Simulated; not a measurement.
# Sc_i (4-fold void) in MgSc2S4 (Fd-3m), charge +1, part 2 of 2

Aim: the structure, spin and electronic states of Sc_i (4-fold void) in MgSc2S4 (Fd-3m) with charge +1. The model is a cell of 56 host atoms with 1 Sc put in.

Plane-wave PAW DFT, PBEsol; relaxation and single points of a defect supercell at fixed charge in a uniform background.

So far: Starting point; Relaxing the atoms, PBEsol.

### Step 3. Single point

Level of this step: plane-wave PAW DFT, PBEsol; single point of a charged defect supercell on the structure relaxed with PBEsol.

The relaxed structure is kept and the sampling changed to a 2×2×2 shifted mesh. This run also reports how far each state near the gap is spread.

The sampling is now a 2×2×2 shifted mesh.

qp1.point/input.yaml

```yaml
crystal:
  checkpoint: "../qp1.relax.run"
  host: checkpoint
total_charge: 1
basis:
  ecutwfc: 420
  xc_grid: 2
hamiltonian:
  xc: pbesol
kpoints:
  mp_grid: { grid: [2, 2, 2], shift: [0.5, 0.5, 0.5] }
scf:
  occupations: { method: fermi_dirac, width: 0.01 }
  max_iter: 60
output:
  forces: true
  eigenvalues: true
  charged_corrections:
    epsilon: 6.61
    static_epsilon: 15.67
    defect_position: [0.161988, 0.125, 0.088012]
  eigenstates: { localisation: true }
  populations: true
  band_densities: [{ bands: [v1, v1] }, { bands: [c1, c1] }]
  write_density: true
  write_potential: true
  volumetric_format: npy
checkpoint:
  read: "../qp1.relax.run"
  write: "../qp1.point.run"
  compress: false
  write_wavefunctions: false
  write_every: 100000
```

Launch:

```bash
> dft run input.yaml --threads 4 --pin off --max-ram 14131MiB --backend cpu --events-out ev --progress --plain --runs-dir out
```

Numbers of over 12 decimals in the logs are rounded to 6 here.

The log of the run:

```text
[...]
crystal.checkpoint: the structure is that of <dir>, a `relax` run, at its step 6: its result, under pbesol at a charge of 1 e; 57 atoms read, 0 with a starting moment; crystal.structure_sha256 for this input is
[...]
Crystal: 57 atoms, lattice volume = 1184.527 Å³
Basis set: ecut = 420 eV, 23031 PW (Γ), exchange–correlation on 144×144×144 points (8 copies of the dense FFT grid, shifted against one another)
Bands: 286, of which v1, the nominal top of the filled ones, is band 229 counted from 1 (228 counted from 0)
Symmetry: 1 space group operations
[...]
k-points: 4 of 8 (time reversal used)
[...]
SCF iter   8: F=-79616.950400 eV  HF=-79616.950400 eV  |F-HF|=2.65e-9  |Δ(HF+E_count)|=   3.92e-8  Δρ=9.44e-7  dr2=1.81e-8  ethr=2.18e-11  ⟨swp⟩=9.8  Hψ=6452  notcnv=0
SCF 1 converged in 8 iterations: F = -79616.950400 eV  dr2 = 1.81e-8
[...]
SCF converged after 8 iterations
Free energy (F): -79616.950400 eV
[...]
Internal energy: -79616.950398 eV  (E = F + TS)
E sigma→0 (E₀):  -79616.950399 eV
Entropy (-TS):   -0.000003 eV (-0.000 meV/atom)
Fermi energy:    7.880428 eV
[...]
--- Forces (eV/Å), atoms counted from 1 ---
  atom   1  Mg    -0.01115790    -0.01250951    -0.01558207
  atom   2  Mg     0.00416204     0.00042162     0.00023667
  [... 2 atoms left out ...]
  atom   5  Mg     0.01593469     0.01444342     0.01019013
  [... 11 atoms left out ...]
  atom  17  Sc    -0.01411158     0.00000609     0.01230950
  [... 7 atoms left out ...]
  atom  25  S      0.01496728    -0.00374668    -0.00411521
  [... 9 atoms left out ...]
  atom  35  S     -0.01033449    -0.00041661    -0.00224255
  [... 1 atom left out ...]
  atom  37  S     -0.00138332    -0.00129740     0.01324663
  [... 8 atoms left out ...]
  atom  46  S      0.00724442    -0.01501713     0.00117217
  [... 2 atoms left out ...]
  atom  49  S      0.00623011     0.00158289    -0.01160668
  [... 3 atoms left out ...]
  atom  53  S     -0.00322424     0.01507628    -0.00064279
  [... 3 atoms left out ...]
  atom  57  Sc    -0.00651305    -0.00265348    -0.00093233
  max |Σ_I F_I| component: 2.78e-6 eV/Å
--- Charged-cell corrections in eV (Makov–Payne, q = +1.000 e, ε = 6.610 of the electrons, 15.670 with the ions) ---
[...]
E_corr1          = +0.292086  (monopole, q²α_M/2εL)
  F Makov-Payne    = n/a  (the rows are of the electrons' constant alone; dft place-levels tells what screens the charge)
[...]
--- Band table (eV) ---
[...]
[... further k-points left out ...]
--- Löwdin populations: 57 sites ---
  site symbol       q [e]
     0     Mg      8.5409
     1     Mg      8.5643
  [... 2 atoms left out ...]
     4     Mg      8.5410
  [... 11 atoms left out ...]
    16     Sc     10.2084
  [... 7 atoms left out ...]
    24      S      6.6302
  [... 9 atoms left out ...]
    34      S      6.6318
  [... 1 atom left out ...]
    36      S      6.6316
  [... 8 atoms left out ...]
    45      S      6.6311
  [... 2 atoms left out ...]
    48      S      6.6305
  [... 3 atoms left out ...]
    52      S      6.6309
  [... 3 atoms left out ...]
    56     Sc     10.4780
  spilling = 0.005122 (of n_electrons = 458.000000)
--- Band densities, each state counted as filled ---
  window                                       electrons  max residual (eV)  cut levels
  bands: [v1, v1]                               2.000000             3.4e-9           0
  bands: [c1, c1]                               2.000000             8.4e-5           1
```

The job ended after 1.8 min (4 threads of Arm Neoverse V1, shared host; peak memory 5.7 GiB).

In the SCF lines HF is the Harris–Foulkes energy and dr2 the Hartree energy of the density residual, in eV; the loop may stop once dr2 is under the threshold and the program's other checks hold. Hψ counts applications of the Hamiltonian.

Under PBEsol at a 2×2×2 shifted mesh the largest force component on this structure is 0.03 eV/Å.

States next to the filling edge at the first k-point, on the run's own zero (eigenstates.tsv). The participation number counts the atoms that a state is spread over, of 57; bands count from 0.

```tsv
spin	band	energy (eV)	occupation	participation	largest share on	share
both	223	5.634	2.00	28.5	S32	0.07
both	224	5.673	2.00	15.9	S26	0.10
both	225	5.795	2.00	31.6	S42	0.05
both	226	6.036	2.00	36.0	S41	0.04
both	227	6.037	2.00	35.9	S41	0.04
both	228	7.707	2.00	17.3	Sc57	0.19
both	229	8.014	0.00	23.0	Sc57	0.12
both	230	8.014	0.00	23.0	Sc57	0.12
both	231	8.304	0.00	30.0	Sc21	0.05
both	232	8.305	0.00	30.0	Sc17	0.06
both	233	8.411	0.00	32.6	Sc12	0.08
```

Under PBEsol at the first k-point of a 2×2×2 shifted mesh, the highest filled state is spread over 17 of 57 atoms, and the lowest empty one, 0.31 eV above it, is spread over 23 of 57 atoms.

Valence electrons by atom (Löwdin), nearest atoms first, with the excess over far atoms of the same element, which can also hold differences between inequivalent host sites (the log counts sites from 0):

```tsv
atom	distance from the centre (Å)	electrons	excess
Sc57	0.54	10.478	0.310
S25	2.27	6.630	-0.061
S49	2.27	6.631	-0.060
S53	2.68	6.631	-0.060
S46	2.68	6.631	-0.060
Mg5	2.81	8.541	-0.023
Mg1	2.81	8.541	-0.023
S37	3.04	6.632	-0.059
```

Smooth density of the highest filled band in the ac plane at fractional y = 0.125, through the centre, with atoms of Sc and S within 0.45 Å of it.

Ten steps, logarithmic in the rise over the least value, from '_' (0.00 Å⁻³) to '@' (0.18 Å⁻³), each cell a mean:
```
::::::..__....::::::::__----::..____......________________..
__......______..::==++==++==::____......____________________
__..::..__..______--******--..__....__......________________
..::----..::::::::==****++--::..::....::--::..______________
..::--::__..::::----==::----::....____::::::....____________
..::::..__..::::::..____::::....________............________
..::::....::::..______..::....____________............______
::--====++++--..____......__________________....::--::____..
....==****==..____....__....__________________..::::..__....
__::++****++--......__::--::..____________________........__
..::==--::----::..____..::::....________________..::::..____
..::::__..::::..________............__________....::..____..
::::..__..::::..__________............______..::::::__..::::
::::::..::--::..____________....::::::......::::--====++==--
........::--::..______________....::::__..::....::++****==..
________......__________________________....__..==****++==..
....____........____________________....______::--==::----::
::::..__..------::..__________........______..::::::__..::::
::----::--++++==::..__..::::..::::::..__::::::::::::..__....
::==**######**==::....::----::::--======++--......::..____..
..::##@@@@%%==::........::::..__..++****++::____....________
--++%%@@@@##==..______......__..::++**++++::....::--::....::
==++****++++==::....__..::::..::::==::::==--::::::--::....::
--====::..::--::::..____::::::......__..::::..........__..::
```
Columns run along a (10.6 Å), rows up along c (10.6 Å). Atoms in or near the plane, at fractional coordinates: Sc at (0.13, 0.62), Sc at (0.63, 0.12), Sc at (0.38, 0.87), Sc at (0.88, 0.37), S at (0.37, 0.12), S at (0.88, 0.61), S at (0.37, 0.63), S at (0.88, 0.13), S at (0.12, 0.37), S at (0.62, 0.88), S at (0.13, 0.88), S at (0.64, 0.37), Sc at (0.13, 0.12).

Smooth density of the lowest empty band in the ac plane at fractional y = 0.125, through the centre, with atoms of Sc and S within 0.45 Å of it.

Values in units of 1e-2 Å⁻³, 13 rows by 16 columns, each cell a mean:
```
0.1 0.2 0.1 0.3 0.7 1.6 0.9 0.6 0.1 0.1 0.2 0.1 0.1 0.0 0.0 0.0
0.1 0.2 0.1 0.2 0.3 3.1 3.8 0.6 0.2 0.2 0.2 0.1 0.0 0.0 0.0 0.0
0.2 0.3 0.1 0.3 0.5 1.0 1.3 1.0 0.3 0.1 0.2 0.2 0.1 0.0 0.0 0.1
0.6 0.9 0.4 0.4 0.2 0.1 0.3 0.2 0.1 0.0 0.0 0.1 0.1 0.1 0.1 0.1
0.6 3.9 4.4 0.5 0.1 0.1 0.1 0.1 0.0 0.0 0.0 0.0 0.1 0.3 0.1 0.2
0.3 1.7 2.9 1.4 0.3 0.1 0.3 0.2 0.1 0.0 0.0 0.0 0.1 0.2 0.1 0.1
0.3 0.2 0.2 0.4 0.1 0.0 0.0 0.1 0.1 0.1 0.0 0.1 0.4 0.5 0.2 0.3
0.3 0.2 0.3 0.3 0.1 0.0 0.0 0.0 0.1 0.3 0.1 0.3 0.6 2.6 2.5 0.7
0.2 0.2 0.1 0.1 0.0 0.0 0.0 0.0 0.0 0.1 0.1 0.1 0.2 2.1 3.3 1.1
0.4 0.2 0.2 0.3 0.1 0.0 0.1 0.1 0.3 0.4 0.1 0.2 0.3 0.4 0.3 0.6
0.5 2.4 3.0 1.2 0.2 0.1 0.3 0.3 0.7 3.0 1.7 0.7 0.2 0.3 0.2 0.2
0.4 4.7 6.7 0.7 0.1 0.1 0.2 0.1 0.3 3.3 5.2 1.0 0.2 0.3 0.1 0.1
0.5 0.9 0.5 0.6 0.4 0.2 0.2 0.3 0.4 0.3 0.9 0.8 0.3 0.2 0.1 0.1
```
Columns run along a (10.6 Å), rows up along c (10.6 Å). Atoms in or near the plane, at fractional coordinates: Sc at (0.13, 0.62), Sc at (0.63, 0.12), Sc at (0.38, 0.87), Sc at (0.88, 0.37), S at (0.37, 0.12), S at (0.88, 0.61), S at (0.37, 0.63), S at (0.88, 0.13), S at (0.12, 0.37), S at (0.62, 0.88), S at (0.13, 0.88), S at (0.64, 0.37), Sc at (0.13, 0.12).

Valence density in the ac plane at fractional y = 0.125, through the centre, with atoms of Sc and S within 0.45 Å of it. It is the smooth field of the valence electrons, not physical close to the nuclei.

Values in e/Å³, 13 rows by 16 columns, each cell a mean:
```
0.2 0.7 0.8 0.4 0.2 0.9 1.3 0.3 0.3 0.8 0.8 0.3 0.1 0.0 0.0 0.1
0.4 0.9 0.8 0.8 0.4 4.3 5.8 1.0 0.6 0.9 0.9 0.5 0.1 0.0 0.0 0.0
0.2 0.6 0.8 0.4 0.2 1.0 1.4 0.2 0.2 0.6 0.6 0.2 0.1 0.0 0.0 0.0
0.1 0.4 0.6 0.2 0.2 0.6 0.6 0.2 0.1 0.1 0.1 0.1 0.1 0.3 0.4 0.2
0.4 3.8 5.3 0.9 0.6 0.9 0.9 0.5 0.1 0.0 0.0 0.0 0.3 0.9 0.8 0.8
0.3 1.9 2.7 0.4 0.3 0.7 0.8 0.3 0.1 0.0 0.0 0.0 0.2 0.8 0.9 0.6
0.1 0.3 0.4 0.1 0.1 0.1 0.1 0.1 0.1 0.2 0.2 0.1 0.1 0.3 0.5 0.2
0.4 0.9 0.9 0.5 0.1 0.0 0.0 0.0 0.2 0.8 0.9 0.6 0.3 2.9 4.0 0.7
0.4 0.9 0.9 0.5 0.1 0.0 0.0 0.0 0.3 0.9 0.8 0.8 0.4 3.0 4.2 0.7
0.2 0.3 0.4 0.2 0.1 0.1 0.1 0.1 0.1 0.4 0.5 0.3 0.1 0.3 0.4 0.2
0.2 1.8 2.6 0.4 0.3 0.8 0.8 0.4 0.2 1.8 2.6 0.4 0.3 0.8 0.9 0.5
0.4 3.9 5.4 0.9 0.5 0.9 0.8 0.7 0.4 3.9 5.3 0.9 0.4 0.9 0.8 0.7
0.1 0.5 0.6 0.2 0.2 0.5 0.6 0.3 0.1 0.5 0.7 0.2 0.1 0.4 0.5 0.2
```
Columns run along a (10.6 Å), rows up along c (10.6 Å). Atoms in or near the plane, at fractional coordinates: Sc at (0.13, 0.62), Sc at (0.63, 0.12), Sc at (0.38, 0.87), Sc at (0.88, 0.37), S at (0.37, 0.12), S at (0.88, 0.61), S at (0.37, 0.63), S at (0.88, 0.13), S at (0.12, 0.37), S at (0.62, 0.88), S at (0.13, 0.88), S at (0.64, 0.37), Sc at (0.13, 0.12).

### Step 4. What came out

| Item | Value |
| --- | --- |
| charge | +1 |
| total moment | none, the run has no spin polarisation |
| energy gained in the first finished relaxation of this state as set up | 3.02 eV, from the start as set up |
| largest displacement from the places given at the start | 0.54 Å |
| neighbours of Sc57 | S 2.62, S 2.63, S 2.63, S 2.63, S 2.63, S 2.63 Å |
| highest filled state at the first k-point | spread over 17 of 57 atoms |
| lowest empty state at the first k-point | 0.31 eV above it, spread over 23 of 57 atoms |

**Reading.** At charge +1 the cell relaxes by 3.02 eV from its start (a figure that depends in part on that start) in its first finished relaxation; after the last one (PBEsol) atoms stand up to 0.54 Å from the places given at the start; at the first k-point the highest filled state is spread over 17 of 57 atoms and the lowest empty one lies 0.31 eV above it. The energy fell by 3.016 eV from the randomly displaced start; against the sites as typed, Sc57 ends farthest off, by 0.54 Å. What this leaves open: PBEsol makes the gap too small and tends to spread out bound carriers.

[Logs are printed without paths, hosts, clocks, repeated set-up lines and the standing remarks that a program may print on its own settings, such as how far it seeks lower states.]

[Hosts, paths, dates, database ids (printed as entryN), source tags and the programs' standing remarks are cut or masked in the printed files.]

[A defect's name tells the site on which it was built; relaxed atoms can leave that site.]

[For some hosts the program warned that the k-mesh of the response run may be too coarse for force constants and the static dielectric constant; such warnings are not shown here.]
